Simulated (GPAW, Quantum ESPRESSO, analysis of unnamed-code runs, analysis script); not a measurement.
## Where H_i puts its levels in Li2O (Fm-3m) (GPAW)

At which Fermi levels does H_i in Li2O (Fm-3m) change its charge? Model: a cell of 81 host atoms with 1 H put in.

Calculated with GPAW 26.7.0; GPAW plane-wave PAW DFT, PBEsol.

## Step 1: The structure

The cell holds 82 atoms: 54 Li, 27 O and 1 H. Its edges and angles: a = 9.719 Å, b = 9.719 Å, c = 9.719 Å, α = 60.0°, β = 60.0°, γ = 60.0°. It derives from Li2O (space group Fm-3m). Nearest the centre at fractional (0.625, 0.292, 0.625): H82 at 0.00 Å, O72 at 0.99 Å, Li31 at 0.99 Å, Li44 at 1.90 Å, Li68 at 1.90 Å, Li62 at 1.90 Å, Li40 at 2.50 Å, Li34 at 2.50 Å.

Structure file:

```xyz
82
Lattice="0.0000 6.8726 6.8726 6.8726 0.0000 6.8726 6.8726 6.8726 0.0000" Properties=species:S:1:pos:R:3 pbc="T T T"
Li    3.4363    3.4363    3.4363
Li    1.1454    1.1454    1.1454
O     0.0000    0.0000    0.0000
Li    5.7272    5.7272    3.4363
Li    3.4363    3.4363    1.1454
O     2.2909    2.2909    0.0000
Li    8.0180    8.0180    3.4363
Li    5.7272    5.7272    1.1454
O     4.5817    4.5817    0.0000
Li    5.7272    3.4363    5.7272
Li    3.4363    1.1454    3.4363
O     2.2909    0.0000    2.2909
Li    8.0180    5.7272    5.7272
Li    5.7272    3.4363    3.4363
O     4.5817    2.2909    2.2909
Li   10.3089    8.0180    5.7272
Li    8.0180    5.7272    3.4363
O     6.8726    4.5817    2.2909
Li    8.0180    3.4363    8.0180
Li    5.7272    1.1454    5.7272
O     4.5817    0.0000    4.5817
Li   10.3089    5.7272    8.0180
Li    8.0180    3.4363    5.7272
O     6.8726    2.2909    4.5817
Li   12.5997    8.0180    8.0180
Li   10.3089    5.7272    5.7272
O     9.1634    4.5817    4.5817
Li    3.4363    5.7272    5.7272
Li    1.1454    3.4363    3.4363
O     0.0000    2.2909    2.2909
Li    5.7272    8.0180    5.7272
Li    3.4363    5.7272    3.4363
O     2.2909    4.5817    2.2909
Li    8.0180   10.3089    5.7272
Li    5.7272    8.0180    3.4363
O     4.5817    6.8726    2.2909
Li    5.7272    5.7272    8.0180
Li    3.4363    3.4363    5.7272
O     2.2909    2.2909    4.5817
Li    8.0180    8.0180    8.0180
Li    5.7272    5.7272    5.7272
O     4.5817    4.5817    4.5817
Li   10.3089   10.3089    8.0180
Li    8.0180    8.0180    5.7272
O     6.8726    6.8726    4.5817
Li    8.0180    5.7272   10.3089
Li    5.7272    3.4363    8.0180
O     4.5817    2.2909    6.8726
Li   10.3089    8.0180   10.3089
Li    8.0180    5.7272    8.0180
O     6.8726    4.5817    6.8726
Li   12.5997   10.3089   10.3089
Li   10.3089    8.0180    8.0180
O     9.1634    6.8726    6.8726
Li    3.4363    8.0180    8.0180
Li    1.1454    5.7272    5.7272
O     0.0000    4.5817    4.5817
Li    5.7272   10.3089    8.0180
Li    3.4363    8.0180    5.7272
O     2.2909    6.8726    4.5817
Li    8.0180   12.5997    8.0180
Li    5.7272   10.3089    5.7272
O     4.5817    9.1634    4.5817
Li    5.7272    8.0180   10.3089
Li    3.4363    5.7272    8.0180
O     2.2909    4.5817    6.8726
Li    8.0180   10.3089   10.3089
Li    5.7272    8.0180    8.0180
O     4.5817    6.8726    6.8726
Li   10.3089   12.5997   10.3089
Li    8.0180   10.3089    8.0180
O     6.8726    9.1634    6.8726
Li    8.0180    8.0180   12.5997
Li    5.7272    5.7272   10.3089
O     4.5817    4.5817    9.1634
Li   10.3089   10.3089   12.5997
Li    8.0180    8.0180   10.3089
O     6.8726    6.8726    9.1634
Li   12.5997   12.5997   12.5997
Li   10.3089   10.3089   10.3089
O     9.1634    9.1634    9.1634
H     6.2999    8.5907    6.2999
```

The host's dielectric constants go in as inputs: 2.94 for the electrons alone, 7.43 with the ions, from a response run on this crystal (DFPT, PBEsol, ph.x of Quantum ESPRESSO) at that run's own cell.

The cell's shortest repeat is 9.7 Å.

## Step 2: GPAW: the charge states

Each charge needs its own total energy at its own relaxed structure. The first state starts from small random displacements of the atoms near the defect, and the others from the structure of a charge already relaxed. A uniform background keeps charged cells neutral.

Method: GPAW plane-wave PAW DFT, PBEsol. One state in full; the table below says how the others differ.

The input, run.py:

```python
import numpy as np
from ase.io import read, write
from ase.parallel import parprint, world
from gpaw import GPAW, PW
from gpaw import setup_paths
from ase.optimize import BFGS

setup_paths.insert(0, '.')
atoms = read('POSCAR')
calc = GPAW(mode=PW(550),
            xc='PBEsol',
            kpts=[[0.25, 0.25, 0.25]],
            charge=-1,
            occupations={'name': 'fermi-dirac', 'width': 0.001},
            nbands=117,
            convergence={'density': 1e-05, 'forces': 0.001},
            maxiter=150,
            symmetry='off',
            txt='gpaw.txt')
atoms.calc = calc
opt = BFGS(atoms, trajectory='relax.traj', logfile='-')
done = opt.run(fmax=0.02, steps=80)
parprint('Converged:', done)
energy = atoms.get_potential_energy()
forces = atoms.get_forces()
parprint(f'Energy: {energy:.6f} eV, largest force {np.linalg.norm(forces, axis=1).max():.4f} eV/A')
calc.write('gs.gpw')
write('final.xyz', atoms)
for s in range(calc.get_number_of_spins()):
    parprint('Levels (eV), spin', s, calc.get_eigenvalues(kpt=0, spin=s)[-16:].round(3))
field = calc.get_electrostatic_potential()
if world.rank == 0:
    np.save('potential.npy', field)
field = calc.get_pseudo_density()
if world.rank == 0:
    np.save('density.npy', field)
```

The input, POSCAR:

```
Li O  Li O  Li O  Li O  Li O  Li O  Li O  Li O  Li O  Li O  Li O  Li O  Li O  Li O  Li O  Li O  Li O  Li O  Li O  Li O  Li O  Li O  Li O  Li O  Li O  Li O  Li O  H 
 1.0000000000000000
     0.0000000000000000    6.8725859230957198    6.8725859230957198
     6.8725859230957198    0.0000000000000000    6.8725859230957198
     6.8725859230957198    6.8725859230957198    0.0000000000000000
 Li  O   Li  O   Li  O   Li  O   Li  O   Li  O   Li  O   Li  O   Li  O   Li  O   Li  O   Li  O   Li  O   Li  O   Li  O   Li  O   Li  O   Li  O   Li  O   Li  O   Li  O   Li  O   Li  O   Li  O   Li  O   Li  O   Li  O   H  
   2   1   2   1   2   1   2   1   2   1   2   1   2   1   2   1   2   1   2   1   2   1   2   1   2   1   2   1   2   1   2   1   2   1   2   1   2   1   2   1   2   1   2   1   2   1   2   1   2   1   2   1   2   1   1
Direct
  0.2499999999000000  0.2499999999000000  0.2499999999000000
  0.0833333335333333  0.0833333335333333  0.0833333335333333
[... 28 atom lines left out ...]
  0.5820782666983317  0.2560527193052616  0.5796675446746899
[... 2 atom lines left out ...]
  0.5798441292917252  0.2462977431976892  0.9194910588141605
[... 5 atom lines left out ...]
  0.5855983744761620  0.5772729854362880  0.5838400653031841
[... 3 atom lines left out ...]
  0.4223227622236471  0.4153169259311052  0.7456282460466443
  0.3360029903862411  0.3322329918163975  0.6612258017016719
[... 12 atom lines left out ...]
  0.9151426850794472  0.2447452837036610  0.5868221651458126
[... 3 atom lines left out ...]
  0.7509084636019902  0.0802305612184945  0.7555731868943398
  0.6713027204843570  0.0008451329762205  0.6667279278073182
[... 4 atom lines left out ...]
  0.7463794603449481  0.4227290636245878  0.4156548208429842
  0.6684790440546434  0.3372529462820282  0.3334551293816683
[... 2 atom lines left out ...]
  0.6707244342420259  0.3342132694734284  0.6607700237938966
[... 9 atom lines left out ...]
  0.6301712024122098  0.2894090036328159  0.6264456771216202
```

Command:

```sh
$ gpaw-setup -f PBEsol H Li O
$ OMP_NUM_THREADS=1 mpirun -n 4 gpaw python run.py > stdout
```

Log:

```text
[shortened: banners, details of potentials and solvers, and blank lines are left out]
Input parameters:
  mode=PW(ecut=550.0),
  charge=-1,
  convergence={'density': 1e-05, 'forces': 0.001},
  kpts=KPoints(kpts=array([[0.25, 0.25, 0.25]])),
  maxiter=150,
  nbands=117,
  occupations=Occupations(name='fermi-dirac', width=0.001),
  symmetry=Symmetry(point_group=False, time_reversal=False),
  xc=XC(name='PBEsol')
Atoms  # Å, Bohr magnetons
|    | symbol |         x |         y |         z |    initial magnetic moments |
|  0 |     Li |  3.436293 |  3.436293 |  3.436293 | ( 0.0000,  0.0000,  0.0000) |
[...]
Unit cell  # Å
| periodic |        x |        y |        z |  lengths |    angles |
|      yes | 0.000000 | 6.872586 | 6.872586 | 9.719304 | 60.000000 |
|      yes | 6.872586 | 0.000000 | 6.872586 | 9.719304 | 60.000000 |
|      yes | 6.872586 | 6.872586 | 0.000000 | 9.719304 | 60.000000 |
Number of symmetries: 1
|   | kind |            matrix            |
| 0 |  E   |  1, 0, 0,  0, 1, 0,  0, 0, 1 |
BZ-sampling:
  Number of BZ points: 1
  Number of IBZ points: 1
K-points  # in reciprocal-cell coordinates
|   |                                coordinates |     weight |
| 0 | (  0.25000000,   0.25000000,   0.25000000) | 1.00000000 |
Plane wave coefficients: 19032
Cutoff: 550.0 eV
Spin-components: 1 (collinear spins)
Bands:           117
Projectors:      408
Spin-degeneracy: 2
Datatype:        complex128
Density:
  Valence electrons: 217.0
  Components: 1
  Grid points: [54 54 54]
  Charge: -1.0  # |e|
Potential:
  Grid points: [54 54 54]
species:
  Li:
    valence: 1
[...]
Entropy:          -0.000000
[...]
Free energy:    -391.329328
  Extrapolated:   -391.329328
[...]
Fermi level: 6.618
[...]
| band index |      eig [eV] | occ [0-2] |
[...]
Gap: 0.866 eV
[...]
Forces  # eV/Ang
|        x |        y |        z |
[...]
SCF iterations
|iter     | |      energy | eigst |  dens |force |
[...]
Converged in 7 steps
[...]
Energy contributions relative to reference atoms: (reference = -65785.288848)
Energy contributions:
  Kinetic:         465.239607
  Coulomb:        -401.017663
  Zero:              3.267527
  External:          0.000000
  Xc:             -462.758684
  Entropy:          -0.000000
[...]
Free energy:    -395.269214
  Extrapolated:   -395.269214
[...]
Fermi level: 6.618
[...]
| band index |      eig [eV] | occ [0-2] |
[...]
Gap: 3.725 eV
[...]
Forces  # eV/Ang
|        x |        y |        z |
[...]
SCF iterations
|iter     | |      energy | eigst |  dens |force |
[...]
Converged in 7 steps
[...]
Energy contributions relative to reference atoms: (reference = -65785.288848)
Energy contributions:
  Kinetic:         465.276059
  Coulomb:        -401.046977
  Zero:              3.267459
  External:          0.000000
  Xc:             -462.766645
  Entropy:          -0.000000
[...]
Free energy:    -395.270104
  Extrapolated:   -395.270104
[...]
Fermi level: 6.618
[...]
| band index |      eig [eV] | occ [0-2] |
|          0 |       -14.114 |     2.000 |
[...]
Gap: 3.737 eV
[...]
Forces  # eV/Ang
|        x |        y |        z |
|  0.00098 | -0.00122 | -0.00274 |  # Li   0
[key lines of the parts left out:]
dipole moment: (-10.748458, -117.893825, -236.383767)  # |e|*Ang
```

Run time: 34 min. Hardware: 4 MPI ranks of Arm Neoverse V1, shared host; peak memory 1.8 GiB.

The runs, on 4 MPI ranks of Arm Neoverse V1, shared host:

```tsv
charge	moment held (μB)	k-points	occupations	outcome	force calls	largest force component (eV/Å)	time
−1	no spin	one point at (¼, ¼, ¼)	0.001 eV wide	converged	51	0.016	34 min
+1	no spin	one point at (¼, ¼, ¼)	0.001 eV wide	converged	10	0.015	12 min
0	1	one point at (¼, ¼, ¼)	0.001 eV wide	converged	7	0.011	9.6 min
```

## Step 3: Corrections and levels

A charged cell interacts with its periodic copies and the background. The energy of a point charge, screened by the host's static dielectric constant, removes the leading part. The potential at far atoms (Gaussian weight of 0.7 Å), less the host's and less the model's, gives a shift, which enters times the charge.

The host is the defect-free supercell at the same k-points; band edges come from the unit cell, dense mesh. Chemical potentials: H (H2 molecule), Li (bcc) and O (O2 molecule), in the same program.

GPAW, by state, in eV:

```tsv
charge	moment (μB)	energy over the host, electrons at the valence top	point-charge term	shift at far sites	its spread	correction
−1	0	0.703	0.323	0.084	0.046	0.240
+1	0	-2.267	0.323	-0.053	0.035	0.271
0	1	-1.172	0.000	0.019	0.004	0.000
```

Potentials at atomic sites for charge −1, some of the atoms:

```tsv
atom	distance from the model charge, at the starting site (Å)	potential less the host's (eV)	point-charge model (eV)
Li31	0.965	0.169	1.369
Li34	2.428	0.168	0.189
O45	2.580	0.089	0.147
Li52	3.289	0.171	0.011
O9	3.392	0.034	-0.002
O57	3.484	0.084	-0.014
Li79	4.079	0.010	-0.075
O51	4.098	-0.036	-0.077
Li64	4.112	-0.093	-0.078
Li38	4.389	0.010	-0.087
Li14	4.422	-0.093	-0.089
O42	4.688	-0.040	-0.097
Li26	4.955	-0.073	-0.089
O75	5.202	0.038	-0.101
Li22	5.222	-0.084	-0.101
Li23	5.463	-0.093	-0.121
Li20	6.339	-0.091	-0.148
```

Levels between the charges obtained, the lowest state of each, in eV from the valence top:

```tsv
level	corrected	uncorrected
(+1/0)	0.825	1.096
(0/−1)	2.114	1.874
```

Limit set by the element alone; other compounds of these elements are not counted. Chemical potentials from the elements' reference states: Li 0.00 eV, O -5.58 eV, H 0.00 eV. Formation energies (Li-rich), with the Fermi level at the valence top and at the conduction bottom (gap 4.87 eV):

```tsv
charge	at valence top (eV)	at conduction bottom (eV)	correction included (eV)
+1	1.37	6.24	0.27
0	2.19	2.19	0.00
−1	4.30	-0.57	0.24
```

```tsv
Fermi level (eV)	lowest formation energy (eV)
0.00	1.37
0.44	1.81
0.88	2.19
1.33	2.19
1.77	2.19
2.21	2.09
2.66	1.65
3.10	1.20
3.54	0.76
3.99	0.32
4.43	-0.12
4.87	-0.57
```

Limit set by the element alone; other compounds of these elements are not counted. Chemical potentials from the elements' reference states: O 0.00 eV, Li -2.79 eV, H 0.00 eV. Formation energies (O-rich), with the Fermi level at the valence top and at the conduction bottom (gap 4.87 eV):

```tsv
charge	at valence top (eV)	at conduction bottom (eV)	correction included (eV)
+1	1.37	6.24	0.27
0	2.19	2.19	0.00
−1	4.30	-0.57	0.24
```

```csv
Fermi level (eV),lowest formation energy (eV)
0.00,1.37
0.44,1.81
0.88,2.19
1.33,2.19
1.77,2.19
2.21,2.09
2.66,1.65
3.10,1.20
3.54,0.76
3.99,0.32
4.43,-0.12
4.87,-0.57
```

## Step 4: Summary of results

| Item | Value |
| --- | --- |
| gap of the host | 4.87 eV |
| level (plus 1/0) | 0.83 eV above the valence top |
| level (0/minus 1) | 2.11 eV above the valence top |
| formation energy at charge plus 1, Fermi level at the valence top, the exchanged atoms from their elements | 1.37 eV |
| formation energy at charge 0, Fermi level at the valence top, the exchanged atoms from their elements | 2.19 eV |
| formation energy at charge minus 1, Fermi level at the valence top, the exchanged atoms from their elements | 4.30 eV |

With GPAW, H_i has (+1/0) at 0.83 and (0/−1) at 2.11 eV above the valence top, in a gap of 4.87 eV (charges −1 to +1 were run). The largest correction, 0.271 eV at charge +1, is 0.323 eV from the point charge and -0.053 eV from the shift. The largest move off an ideal site is 1.9 Å at charge +1 and 1.9 Å at −1; each charge was relaxed from one start, so a lower structure may have been missed. The added atom ends up to 1.9 Å from its starting site, where the model charge stands; other sites weren't tried, so a charge may sit in a place that isn't its lowest. Under Li-rich conditions the lowest formation energy of the charges run is negative for Fermi levels from 4.31 to 4.87 eV. Under O-rich conditions the lowest formation energy of the charges run is negative for Fermi levels from 4.31 to 4.87 eV. The foreign element is taken from its own standard phase; compounds that it forms with the host's elements would lower its chemical potential, for oxides and fluorides by several eV, and raise these energies as much. The elemental reference is the H2 molecule, taken at 0 K, with no correction of the binding and no zero-point energy. What this leaves open: one k-point off the zone centre stands for the whole zone; PBEsol makes the gap too small and tends to spread out bound carriers.

[Logs are printed without paths, hosts, clocks, repeated set-up lines and the standing remarks that a program may print on its own settings, such as how far it seeks lower states.]

[Hosts, paths, dates, database ids (printed as entryN), source tags and the programs' standing remarks are cut or masked in the printed files.]

[Where a table of states has a column of steps, it counts the stored structures, which are thinned; the runs took as many ionic steps or more.]

[For some hosts the program warned that the k-mesh of the response run may be too coarse for force constants and the static dielectric constant; such warnings are not shown here.]

[This study's Quantum ESPRESSO runs used version 7.5.]
